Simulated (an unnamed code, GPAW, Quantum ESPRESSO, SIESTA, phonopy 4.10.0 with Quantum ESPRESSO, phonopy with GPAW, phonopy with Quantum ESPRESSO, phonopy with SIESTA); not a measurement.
Consider RbCl, space group Pm-3m.

```
Rb Cl
1.0
     3.78292    0.00000    0.00000
     0.00000    3.78292    0.00000
     0.00000    0.00000    3.78292
Rb Cl
1 1
Direct
  0.00000 0.00000 0.00000
  0.50000 0.50000 0.50000
```

Computed with phonopy 4.10.0 with Quantum ESPRESSO 7.5: DFT LDA, plane waves, GBRV ultrasoft pseudopotentials. Run with X LDA, P GBRV ultrasoft, cutoff 40 Ry, smearing width 0.002 Ry, 3×3×3 k-mesh, own relaxed cell on, 2×2×2 supercell, displacement 0.02 Å, n displaced cells 2.

No LO-TO term; unit eigenvectors of the mass-weighted matrix.

**Question.** Predict the vibrational modes at Γ.

2 atoms give 6 modes, of which three are translations at zero and 3 are optical. In the optical mode the centre of mass rests, so Cl takes the share M(Rb)/(M(Cl) + M(Rb)) = 71 % of the kinetic energy. The highest mode in this list at Γ lies at 120.6 cm⁻¹.

The modes at Γ (shares of kinetic energy by element, %):

| mode | frequency (cm⁻¹) | symmetry | Rb % | Cl % |
| --- | --- | --- | --- | --- |
| 1 | 0.0 | T1u | 71 | 29 |
| 2 | 0.0 | T1u | 71 | 29 |
| 3 | 0.0 | T1u | 71 | 29 |
| 4 | 120.6 | T1u | 29 | 71 |
| 5 | 120.6 | T1u | 29 | 71 |
| 6 | 120.6 | T1u | 29 | 71 |

Displacements in mode 5 (120.6 cm⁻¹), the largest set to 1:
```
Rb1  0.00  0.00 -0.41
Cl2  0.00  0.00  1.00
```

The run (Quantum ESPRESSO, forces on displaced supercells, LDA, RbCl, 2 atoms in the unit cell, k-mesh 3×3×3, supercell 2×2×2) took 2.2 min on 4 threads of Arm Neoverse V2, shared host.

[Host names and launcher messages were left out of these logs when they were recorded.]

[Logs are printed without paths, hosts, clocks, repeated set-up lines and the standing remarks that a program may print on its own settings, such as how far it seeks lower states.]

[Hosts, paths, dates, database ids (printed as entryN), source tags and the programs' standing remarks are cut or masked in the printed files.]
